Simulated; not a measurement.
**AgP2 (P2_1/c): Bi_P, q = 0**

One charge state (0) of a substitutional impurity in AgP2 (P2_1/c), run in a cell of 48 host atoms with 1 P taken out and 1 Bi put in.

Program: an electronic-structure code. Level of theory: plane-wave PAW DFT, PBEsol; relaxation and single points of a defect supercell. Results are calculated unless marked as measured.

### Step 1. Starting point

The cell holds 48 atoms: 16 Ag, 31 P and 1 Bi. Its edges and angles: a = 12.702 Å, b = 9.214 Å, c = 12.702 Å, α = 114.0°, β = 133.4°, γ = 91.4°. It derives from AgP2 (space group P2_1/c). Nearest the centre at fractional (0.258, 0.505, 0.345): Bi30 at 0.00 Å, P37 at 2.20 Å, P34 at 2.21 Å, P21 at 2.23 Å, Ag16 at 2.46 Å, P46 at 3.31 Å, P25 at 3.47 Å, P27 at 3.47 Å.

Screening for the image-charge correction: ε∞ = principal values (14.66, 15.66, 16.75), ε0 = (15.10, 17.79, 16.13), computed on the host (DFPT, PBEsol).

The cell's shortest repeat is 9.2 Å.

Spin is on, and the cell's moment is fixed at 2 μB.

### Step 2. Geometry, PBEsol

Each atom starts 0.05 Å or so off its site in a random direction. Forces are taken at the zone centre alone. The moment is locked at 2 μB to get this spin state; other moments, where tried, are runs of their own.

The input, q0_M2.relax/input.yaml:

```yaml
crystal:
  lattice:
    - [-9.24036559, 5.0204456, 7.12328091]
    - [3.04532869, -5.0204456, 7.10123043]
    - [9.24036559, 5.0204456, -7.12328091]
  atoms:
    - { symbol: Ag, position: [0.07277896, 0.47943383, 0.45230513] }
    - { symbol: Ag, position: [0.07277896, 0.97943383, 0.95230513] }
    - { symbol: Ag, position: [0.57277896, 0.47943383, 0.95230513] }
    - { symbol: Ag, position: [0.57277896, 0.97943383, 0.45230513] }
    - { symbol: Ag, position: [0.4728713, 0.27056617, 0.34334513] }
    - { symbol: Ag, position: [0.4728713, 0.77056617, 0.84334513] }
    - { symbol: Ag, position: [0.9728713, 0.27056617, 0.84334513] }
    - { symbol: Ag, position: [0.9728713, 0.77056617, 0.34334513] }
    - { symbol: Ag, position: [0.42722104, 0.02056617, 0.54769487] }
    - { symbol: Ag, position: [0.42722104, 0.52056617, 0.04769487] }
    - { symbol: Ag, position: [0.92722104, 0.02056617, 0.04769487] }
    - { symbol: Ag, position: [0.92722104, 0.52056617, 0.54769487] }
    - { symbol: Ag, position: [0.0271287, 0.22943383, 0.65665487] }
    - { symbol: Ag, position: [0.0271287, 0.72943383, 0.15665487] }
    - { symbol: Ag, position: [0.5271287, 0.22943383, 0.15665487] }
    - { symbol: Ag, position: [0.5271287, 0.72943383, 0.65665487] }
    - { symbol: P, position: [0.16018858, 0.25489508, 0.49687792] }
    - { symbol: P, position: [0.16018858, 0.75489508, 0.99687792] }
    - { symbol: P, position: [0.66018858, 0.25489508, 0.99687792] }
    - { symbol: P, position: [0.66018858, 0.75489508, 0.49687792] }
    - { symbol: P, position: [0.24198285, 0.49510492, 0.15529351] }
    - { symbol: P, position: [0.24198285, 0.99510492, 0.65529351] }
    - { symbol: P, position: [0.74198285, 0.49510492, 0.65529351] }
    - { symbol: P, position: [0.74198285, 0.99510492, 0.15529351] }
    - { symbol: P, position: [0.33981142, 0.24510492, 0.50312208] }
    - { symbol: P, position: [0.33981142, 0.74510492, 0.00312208] }
    - { symbol: P, position: [0.83981142, 0.24510492, 0.00312208] }
    - { symbol: P, position: [0.83981142, 0.74510492, 0.50312208] }
    - { symbol: P, position: [0.25801715, 0.00489508, 0.84470649] }
    - { symbol: P, position: [0.25801715, 0.50489508, 0.34470649] }
    - { symbol: P, position: [0.75801715, 0.00489508, 0.34470649] }
    - { symbol: P, position: [0.75801715, 0.50489508, 0.84470649] }
    - { symbol: P, position: [0.03504972, 0.01549928, 0.74790175] }
    - { symbol: P, position: [0.03504972, 0.51549928, 0.24790175] }
    - { symbol: P, position: [0.53504972, 0.01549928, 0.24790175] }
    - { symbol: P, position: [0.53504972, 0.51549928, 0.74790175] }
    - { symbol: P, position: [0.23240247, 0.23450072, 0.26955044] }
    - { symbol: P, position: [0.23240247, 0.73450072, 0.76955044] }
    - { symbol: P, position: [0.73240247, 0.23450072, 0.76955044] }
    - { symbol: P, position: [0.73240247, 0.73450072, 0.26955044] }
    - { symbol: P, position: [0.46495028, 0.48450072, 0.25209825] }
    - { symbol: P, position: [0.46495028, 0.98450072, 0.75209825] }
    - { symbol: P, position: [0.96495028, 0.48450072, 0.75209825] }
    - { symbol: P, position: [0.96495028, 0.98450072, 0.25209825] }
    - { symbol: P, position: [0.26759753, 0.26549928, 0.73044956] }
    - { symbol: P, position: [0.26759753, 0.76549928, 0.23044956] }
    - { symbol: P, position: [0.76759753, 0.26549928, 0.23044956] }
    - { symbol: P, position: [0.76759753, 0.76549928, 0.73044956] }
  supercell: [1, 1, 1]
  defects: [{ substitution: { at: 29, symbol: Bi } }]
basis:
  ecutwfc: 420
  xc_grid: 2
hamiltonian:
  xc: pbesol
kpoints:
  mp_grid: { grid: [1, 1, 1] }
magnetization:
  spin_polarized: true
  initial_magnetization: 2
  spin_locking: { lock_magnetization: hard }
scf:
  occupations: { method: fixed }
  max_iter: 100
output:
  forces: true
  charged_corrections:
    epsilon: [[14.66, 0.0, -0.04], [0.0, 16.75, 0.0], [-0.04, 0.0, 15.66]]
    static_epsilon: [15.1, 17.79, 16.13]
relax:
  f_tol: 0.02
  max_steps: 80
  random_displacement: { amplitude: 0.05, seed: 2219 }
checkpoint:
  write: "../q0_M2.relax.run"
  compress: false
  write_wavefunctions: true
  write_every: 100000
```

The run is started by

```console
dft run input.yaml --threads 4 --pin off --max-ram 6594MiB --backend cpu --events-out ev --progress --plain --runs-dir out
```

Numbers of over 12 decimals in the logs are rounded to 6 here.

Log:

```text
[... repeated set-up lines and file paths are left out, and long positions are rounded to six places ...]
Engine: dft, x86_64-unknown-linux-gnu
Pseudopotentials: kind: paw
Pseudopotential: Ag, paw, valence charge 19, recommended cutoff 420 eV (normal), Ag.paw
Pseudopotential: P, paw, valence charge 5, recommended cutoff 420 eV (normal), P.paw
Pseudopotential: Bi, paw, valence charge 15, recommended cutoff 420 eV (normal), Bi.paw
Functional definition: PBEsol
  exchange = pbesol_x
  correlation = pbesol_c
Crystal: 48 atoms, lattice volume = 876.677 Å³
Basis set: ecut = 420 eV, 17181 PW (Γ), exchange–correlation on 180×128×180 points (8 copies of the dense FFT grid, shifted against one another)
Bands: 286, of which v1, the nominal top of the filled ones, is band 237 counted from 1 (236 counted from 0)
Symmetry: 1 space group operations
k-points: 1
Non-local potential: Ag, projectors of the file, l = 0: 3, l = 1: 2, l = 2: 2, l = 3: 1
Non-local potential: P, projectors of the file, l = 0: 2, l = 1: 2, l = 2: 2
Non-local potential: Bi, projectors of the file, l = 0: 2, l = 1: 2, l = 2: 2, l = 3: 2
PAW form: soft (Blöchl's): semilocal exchange-correlation on the pseudo side does not see the compensation charge
PAW frozen core: Ag, regenerated for the run's functional, and the local potential with it (the file was generated under x = pbe(κ = 0.804, μ = 0.219515), c = pbe(β = 0.066725))
PAW frozen core: P, regenerated for the run's functional, and the local potential with it (the file was generated under x = pbe(κ = 0.804, μ = 0.219515), c = pbe(β = 0.066725))
PAW frozen core: Bi, regenerated for the run's functional, and the local potential with it (the file was generated under x = pbe(κ = 0.804, μ = 0.219515), c = pbe(β = 0.066725))
PAW one-centre angular grid: Ag, 590 points (default); XC on 64 Gauss nodes
PAW one-centre angular grid: P, 110 points (default); XC on 64 Gauss nodes
PAW one-centre angular grid: Bi, 590 points (default); XC on 64 Gauss nodes
Initial density: superposition of atomic densities (chi_scale 0.1, normalization cell)
Starting moments: Σ|m| = 2 μB on 48 of 48 sites
Initial wavefunctions: pseudopotential atomic-orbital guess
Functional: x = pbesol(κ = 0.804, μ = 0.123457), c = pbesol(β = 0.046)
SCF iter   1: F=—  HF=-155546.590887 eV  |F-HF|=—  |Δ(HF+E_count)|=         —  Δρ=3.48e-2 (↑3.48e-2 ↓3.38e-2)  dr2=5.34e1  dr2_m=1.67e-2  M=2.000 μB ∫|m|=2.010 μB  β_m=0.30  ethr=3.10e-3  ⟨swp⟩=6.0  Hψ=2062  notcnv=0  defer=86
preconditioner: auto → Resta (q_TF=auto, 2.463 Å⁻¹)  ε∞=9.3  [insulator: Δε(μ)=0.042 eV  Ē_g=7.970 eV  n_scr=214 (ndim 8)  ℏωp=23.0 eV  f_vac=0.000  ε∞_Penn≈9.3]
spin=Collinear: Resta preconditioning applied to the charge; magnetization (m = ρ↑ − ρ↓) channel mixes plain (no charge-response kernel on spin).
SCF iter   2: F=—  HF=-155537.664140 eV  |F-HF|=—  |Δ(HF+E_count)|=    8.93e0  Δρ=1.71e-2 (↑1.71e-2 ↓1.66e-2)  dr2=1.12e1  dr2_m=7.21e-3  M=2.000 μB ∫|m|=2.017 μB  β_m=0.41  ethr=3.10e-3  ⟨swp⟩=2.5  Hψ=891  notcnv=0  defer=88
SCF iter   3: F=—  HF=-155535.203741 eV  |F-HF|=—  |Δ(HF+E_count)|=    2.46e0  Δρ=7.87e-3 (↑7.83e-3 ↓7.87e-3)  dr2=1.55e0  dr2_m=4.01e-3  M=2.000 μB ∫|m|=2.022 μB  β_m=0.65  ethr=2.36e-3  ⟨swp⟩=3.5  Hψ=914  notcnv=0  defer=89
SCF iter   4: F=—  HF=-155534.776538 eV  |F-HF|=—  |Δ(HF+E_count)|=   4.27e-1  Δρ=1.04e-3 (↑1.04e-3 ↓9.86e-4)  dr2=5.88e-2  dr2_m=1.72e-4  M=2.000 μB ∫|m|=2.053 μB  β_m=0.73  ethr=3.26e-4  ⟨swp⟩=3.0  Hψ=837  notcnv=0  defer=94
SCF iter   5: F=—  HF=-155534.768573 eV  |F-HF|=—  |Δ(HF+E_count)|=   7.97e-3  Δρ=4.47e-4 (↑4.47e-4 ↓4.30e-4)  dr2=9.80e-3  dr2_m=1.77e-5  M=2.000 μB ∫|m|=2.056 μB  β_m=0.80  ethr=1.24e-5  ⟨swp⟩=3.0  Hψ=826  notcnv=0  defer=94
SCF iter   6: F=—  HF=-155534.768734 eV  |F-HF|=—  |Δ(HF+E_count)|=   1.61e-4  Δρ=2.02e-4 (↑1.96e-4 ↓2.02e-4)  dr2=1.59e-3  dr2_m=1.41e-6  M=2.000 μB ∫|m|=2.058 μB  β_m=0.79  ethr=2.07e-6  ⟨swp⟩=2.0  Hψ=1018  notcnv=0  defer=94
SCF iter   7: F=—  HF=-155534.768744 eV  |F-HF|=—  |Δ(HF+E_count)|=   9.41e-6  Δρ=8.82e-5 (↑8.54e-5 ↓8.82e-5)  dr2=2.47e-4  dr2_m=2.44e-7  M=2.000 μB ∫|m|=2.059 μB  β_m=0.84  ethr=3.36e-7  ⟨swp⟩=2.0  Hψ=966  notcnv=0  defer=94
SCF iter   8: F=—  HF=-155534.768773 eV  |F-HF|=—  |Δ(HF+E_count)|=   2.97e-5  Δρ=2.40e-5 (↑2.40e-5 ↓2.32e-5)  dr2=2.52e-5  dr2_m=7.39e-8  M=2.000 μB ∫|m|=2.059 μB  β_m=0.91  ethr=5.22e-8  ⟨swp⟩=3.0  Hψ=1115  notcnv=0  defer=94
SCF iter   9: F=-155534.768775 eV  HF=-155534.768776 eV  |F-HF|=1.92e-6  |Δ(HF+E_count)|=   3.20e-6  Δρ=9.51e-6 (↑9.05e-6 ↓9.51e-6)  dr2=3.39e-6  dr2_m=1.57e-8  M=2.000 μB ∫|m|=2.059 μB  ethr=2.11e-9  ⟨swp⟩=4.0  Hψ=1793  notcnv=0
SCF 1 converged in 9 iterations: F = -155534.768775 eV  dr2 = 3.39e-6
  greatest PAW one-centre occupation: 1.001 electrons in one spin orbital (limit 2), on the Ag atom at site 14 (counted from 0), in its partial waves of l = 0
relax step   1: F+E_penalty+E_count = -155534.76877457 eV  Δ(F+E_penalty+E_count) = +0.000e0 eV  max|allowed force component| = 6.158e0 eV/Å  Δτ_max = 0.0000 Å  (9 SCF iters, dr2 threshold 1.00e-5 eV, accepted)
[... the SCF cycles and remarks between the steps are left out from here to the last step ...]
relax step   2: F+E_penalty+E_count = -155538.13551054 eV  Δ(F+E_penalty+E_count) = -3.367e0 eV  max|allowed force component| = 1.508e0 eV/Å  Δτ_max = 0.1949 Å  (6 SCF iters, dr2 threshold 1.00e-4 eV, accepted)
relax step   3: F+E_penalty+E_count = -155539.08036962 eV  Δ(F+E_penalty+E_count) = -9.449e-1 eV  max|allowed force component| = 6.666e-1 eV/Å  Δτ_max = 0.1948 Å  (5 SCF iters, dr2 threshold 1.00e-4 eV, accepted)
relax step   4: F+E_penalty+E_count = -155539.41835534 eV  Δ(F+E_penalty+E_count) = -3.380e-1 eV  max|allowed force component| = 2.892e-1 eV/Å  Δτ_max = 0.1978 Å  (6 SCF iters, dr2 threshold 2.78e-5 eV, accepted)
relax step   5: F+E_penalty+E_count = -155539.50820654 eV  Δ(F+E_penalty+E_count) = -8.985e-2 eV  max|allowed force component| = 1.224e-1 eV/Å  Δτ_max = 0.1399 Å  (6 SCF iters, dr2 threshold 1.57e-5 eV, accepted)
relax step   6: F+E_penalty+E_count = -155539.50806274 eV  Δ(F+E_penalty+E_count) = +1.438e-4 eV  max|allowed force component| = 3.610e-1 eV/Å  Δτ_max = 0.2000 Å  (8 SCF iters, dr2 threshold 2.68e-6 eV, rejected (line search))
relax step   7: F+E_penalty+E_count = -155539.50820777 eV  Δ(F+E_penalty+E_count) = -1.228e-6 eV  max|allowed force component| = 1.225e-1 eV/Å  Δτ_max = 0.0000 Å  (9 SCF iters, accepted)
relax step   8: F+E_penalty+E_count = -155539.50818806 eV  Δ(F+E_penalty+E_count) = +1.971e-5 eV  max|allowed force component| = 3.612e-1 eV/Å  Δτ_max = 0.2000 Å  (8 SCF iters, dr2 threshold 2.69e-6 eV, rejected (line search))
relax step   9: F+E_penalty+E_count = -155539.54279023 eV  Δ(F+E_penalty+E_count) = -3.458e-2 eV  max|allowed force component| = 3.278e-2 eV/Å  Δτ_max = 0.0982 Å  (9 SCF iters, accepted)
relax step  10: F+E_penalty+E_count = -155539.55083829 eV  Δ(F+E_penalty+E_count) = -8.048e-3 eV  max|allowed force component| = 4.820e-2 eV/Å  Δτ_max = 0.0927 Å  (9 SCF iters, accepted)
relax step  11: F+E_penalty+E_count = -155539.55386974 eV  Δ(F+E_penalty+E_count) = -3.031e-3 eV  max|allowed force component| = 3.772e-2 eV/Å  Δτ_max = 0.0363 Å  (7 SCF iters, accepted)
relax step  12: F+E_penalty+E_count = -155539.55583996 eV  Δ(F+E_penalty+E_count) = -1.970e-3 eV  max|allowed force component| = 2.032e-2 eV/Å  Δτ_max = 0.0154 Å  (6 SCF iters, dr2 threshold 8.71e-7 eV, accepted)
SCF iter   1: F=—  HF=-155539.557443 eV  |F-HF|=—  |Δ(HF+E_count)|=         —  Δρ=3.82e-4 (↑3.82e-4 ↓3.54e-4)  dr2=4.10e-3  dr2_m=8.23e-5  M=2.000 μB ∫|m|=2.061 μB  β_m=0.30  ethr=7.77e-6  ⟨swp⟩=6.0  Hψ=1304  notcnv=0  defer=94
SCF iter   2: F=—  HF=-155539.556751 eV  |F-HF|=—  |Δ(HF+E_count)|=   6.92e-4  Δρ=2.70e-4 (↑2.70e-4 ↓2.50e-4)  dr2=1.92e-3  dr2_m=4.45e-5  M=2.000 μB ∫|m|=2.061 μB  β_m=0.62  ethr=8.66e-7  ⟨swp⟩=2.0  Hψ=690  notcnv=0  defer=94
SCF iter   3: F=—  HF=-155539.556211 eV  |F-HF|=—  |Δ(HF+E_count)|=   5.40e-4  Δρ=5.26e-5 (↑5.26e-5 ↓5.09e-5)  dr2=6.61e-5  dr2_m=2.00e-6  M=2.000 μB ∫|m|=2.061 μB  β_m=0.68  ethr=4.05e-7  ⟨swp⟩=2.0  Hψ=933  notcnv=0  defer=93
SCF iter   4: F=—  HF=-155539.556647 eV  |F-HF|=—  |Δ(HF+E_count)|=   4.36e-4  Δρ=2.10e-5 (↑2.10e-5 ↓1.90e-5)  dr2=1.41e-5  dr2_m=3.12e-7  M=2.000 μB ∫|m|=2.061 μB  β_m=0.74  ethr=1.40e-8  ⟨swp⟩=2.5  Hψ=926  notcnv=0  defer=93
SCF iter   5: F=—  HF=-155539.556646 eV  |F-HF|=—  |Δ(HF+E_count)|=   1.03e-6  Δρ=4.90e-6 (↑4.81e-6 ↓4.90e-6)  dr2=1.11e-6  dr2_m=9.29e-9  M=2.000 μB ∫|m|=2.061 μB  β_m=0.87  ethr=2.97e-9  ⟨swp⟩=2.0  Hψ=755  notcnv=0  defer=93
SCF iter   6: F=—  HF=-155539.556646 eV  |F-HF|=—  |Δ(HF+E_count)|=   7.58e-8  Δρ=1.82e-6 (↑1.81e-6 ↓1.82e-6)  dr2=2.19e-7  dr2_m=5.67e-10  M=2.000 μB ∫|m|=2.061 μB  β_m=0.94  ethr=2.35e-10  ⟨swp⟩=2.0  Hψ=783  notcnv=0  defer=93
SCF iter   7: F=-155539.556646 eV  HF=-155539.556646 eV  |F-HF|=3.09e-8  |Δ(HF+E_count)|=   6.49e-9  Δρ=1.03e-6 (↑1.01e-6 ↓1.03e-6)  dr2=4.15e-8  dr2_m=2.84e-10  M=2.000 μB ∫|m|=2.061 μB  ethr=2.11e-11  ⟨swp⟩=4.0  Hψ=1720  notcnv=0
SCF 13 converged in 7 iterations: F = -155539.556646 eV  dr2 = 4.15e-8
relax step  13: F+E_penalty+E_count = -155539.55664613 eV  Δ(F+E_penalty+E_count) = -8.062e-4 eV  max|allowed force component| = 1.004e-2 eV/Å  Δτ_max = 0.0230 Å  (7 SCF iters, accepted)
NSCF: frozen V_eff on 1 k-points
the band table was solved once a step of the walk had ended and its energy, with any forces and stress, was formed, with the checks that follow a solve (2315 applications of the Hamiltonian). They found nothing against the state; [...]
SCF converged after 7 iterations
Stability checked in part: among states of this total moment the steps that led to this state did not find it unstable. No probe was made; neither looks for a lower state of another moment (fixed_total_moment; see scf.lower_state_search)
Magnetization: 2.0000 μB (238.0000 up, 236.0000 down)
Absolute magnetization: 2.0674 μB (∫|ρ↑−ρ↓|, with the PAW one-centre terms)
Spin contamination: 0.0011 ħ² per cell (⟨S²⟩ above its minimum at these occupations)
Per-site moments (μB) at R_I (Å): [(0.021309, 1.010024), (0.00828667, 1.007448), (0.012572, 1.003382), [... 45 left out ...]
Free energy (F): -155539.556646 eV
Harris-Foulkes:  -155539.556646 eV  (|F-HF|=3.09e-8)
Internal energy: -155539.556646 eV  (E = F + TS)
E sigma→0 (E₀):  -155539.556646 eV
Fermi energy:    11.115634 (↑ 11.574106, ↓ 10.486339) eV
--- Per-component energies (eV) ---
  E_band       = -5263.088942
  E_kinetic    = 10938.423220
  E_local      = -57506.288407  (includes V_loc(G=0)·N_el)
  E_nonlocal   = 2925.389828
  E_hartree    = 25630.881586
  E_xc         = -4992.452048
  E_vxc        = -5792.190196  (∫ρ·V_xc dr)
  E_paw        = -89032.836709  (= ΣΔE_a)
  E_vpaw       = -7090.172051  (= ΣTr[D̂ρ^β])
  E_aug_tail   = 0.004312  (compensation charges beyond the density's cutoff)
  E_ewald      = -43509.360984
  E_core_change = 6.682555  (= ΣΔE_core)
  E_smearing   = -0.000000  (= −TS)
  E_closure    = 0.000000  (closes the sum)
  Σ components = -155539.556646   (vs F -155539.556646, Δ=0.00e0)
--- Forces (eV/Å), atoms counted from 1 ---
  atom   1  Ag    -0.00012468     0.00153000     0.00020744
  atom   2  Ag    -0.00126584    -0.00254445    -0.00131027
  [... 2 atoms left out ...]
  atom   5  Ag     0.00074303    -0.00131690    -0.00105681
  [... 10 atoms left out ...]
  atom  16  Ag    -0.00564270    -0.00670308     0.00431681
  [... 4 atoms left out ...]
  atom  21  P      0.00048360     0.00533300     0.00318482
  [... 3 atoms left out ...]
  atom  25  P      0.00225460     0.00366420    -0.00083858
  [... 1 atom left out ...]
  atom  27  P      0.00481907    -0.00595671    -0.00014706
  [... 2 atoms left out ...]
  atom  30  Bi     0.00861075     0.00362792    -0.00277260
  [... 3 atoms left out ...]
  atom  34  P     -0.00076741     0.00183367     0.01003936
  [... 2 atoms left out ...]
  atom  37  P      0.00032618    -0.00881937     0.00499337
  [... 8 atoms left out ...]
  atom  46  P      0.00557249     0.00454487     0.00302532
  [... 2 atoms left out ...]
  max |Σ_I F_I| component: 6.24e-5 eV/Å
--- Band table (eV) ---
  k-point 0 ↑: bands = ["-81.3935", "-81.3804", "-81.3701", "-81.3516", [... 278 left out ...] "15.4869", "15.5401", "15.5852", "15.6335"]
  k-point 0 ↓: bands = ["-81.3790", "-81.3675", "-81.3615", "-81.3415", [... 278 left out ...] "15.5358", "15.5798", "15.6337", "15.6751"]
--- Relaxed structure (13 steps of the walk, 11 accepted, 0 SCFs on fresh bases) ---
  F+E_penalty+E_count = -155539.55664613 eV   max|allowed force component| = 1.004e-2 eV/Å
  atoms:
    - { symbol: Ag, position: [0.075563, 0.484082, 0.457651] }
    - { symbol: Ag, position: [0.084615, 0.998348, 0.961850] }
    [... 2 atoms left out ...]
    - { symbol: Ag, position: [0.472467, 0.258288, 0.337833] }
    [... 10 atoms left out ...]
    - { symbol: Ag, position: [0.612564, 0.784337, 0.767426] }
    [... 4 atoms left out ...]
    - { symbol: P, position: [0.236302, 0.497893, 0.135938] }
    [... 3 atoms left out ...]
    - { symbol: P, position: [0.343812, 0.234087, 0.508831] }
    [... 1 atom left out ...]
    - { symbol: P, position: [0.836634, 0.243935, 0.004879] }
    [... 2 atoms left out ...]
    - { symbol: Bi, position: [0.293025, 0.557038, 0.393885] }
    [... 3 atoms left out ...]
    - { symbol: P, position: [0.008005, 0.521674, 0.240600] }
    [... 2 atoms left out ...]
    - { symbol: P, position: [0.243815, 0.224149, 0.280801] }
    [... 8 atoms left out ...]
    - { symbol: P, position: [0.260773, 0.766959, 0.214459] }
    [... 2 atoms left out ...]
```

It took 60 s on 4 threads of AMD EPYC 9R45, shared host; peak memory 2 GiB.

Step by step:

```csv
step,energy less that of the first step (eV),largest force component (eV/Å)
1,0.0000,6.1576
2,-3.3667,1.5076
3,-4.3116,0.6666
4,-4.6496,0.2892
5,-4.7394,0.1224
6,-4.7393,0.3610
7,-4.7394,0.1225
8,-4.7394,0.3612
9,-4.7740,0.0328
10,-4.7821,0.0482
11,-4.7851,0.0377
12,-4.7871,0.0203
13,-4.7879,0.0100
```

Relaxation steps 6, 8 were tried and not accepted.

The atoms that moved most (Å, from the sites as typed, ahead of the random displacement, the mean shift of all atoms taken out):

```csv
atom,dx,dy,dz,length
Ag16,0.401,0.709,0.214,0.842
Bi30,0.289,0.160,0.274,0.429
P34,0.201,-0.204,-0.092,0.300
Ag6,-0.033,0.114,-0.253,0.279
P21,-0.119,-0.140,0.122,0.221
Ag8,-0.022,-0.207,0.031,0.211
Ag14,0.024,-0.099,0.174,0.202
Ag9,-0.061,-0.019,-0.187,0.197
```

The largest force component ends at 0.0100 eV/Å, within the tolerance of 0.02 eV/Å. The energy fell by 4.79 eV, counted from the randomly displaced start.

Neighbours of Bi30 at the end:

```csv
atom,distance (Å)
P34,2.596
P21,2.614
P37,2.636
Ag16,2.898
P46,3.383
P42,3.408
Ag9,3.453
Ag1,3.488
```

[end of part 1 of 2]

[Logs are printed without paths, hosts, clocks, repeated set-up lines and the standing remarks that a program may print on its own settings, such as how far it seeks lower states.]

[Hosts, paths, dates, database ids (printed as entryN), source tags and the programs' standing remarks are cut or masked in the printed files.]

[A defect's name tells the site on which it was built; relaxed atoms can leave that site.]

[For some hosts the program warned that the k-mesh of the response run may be too coarse for force constants and the static dielectric constant; such warnings are not shown here.]
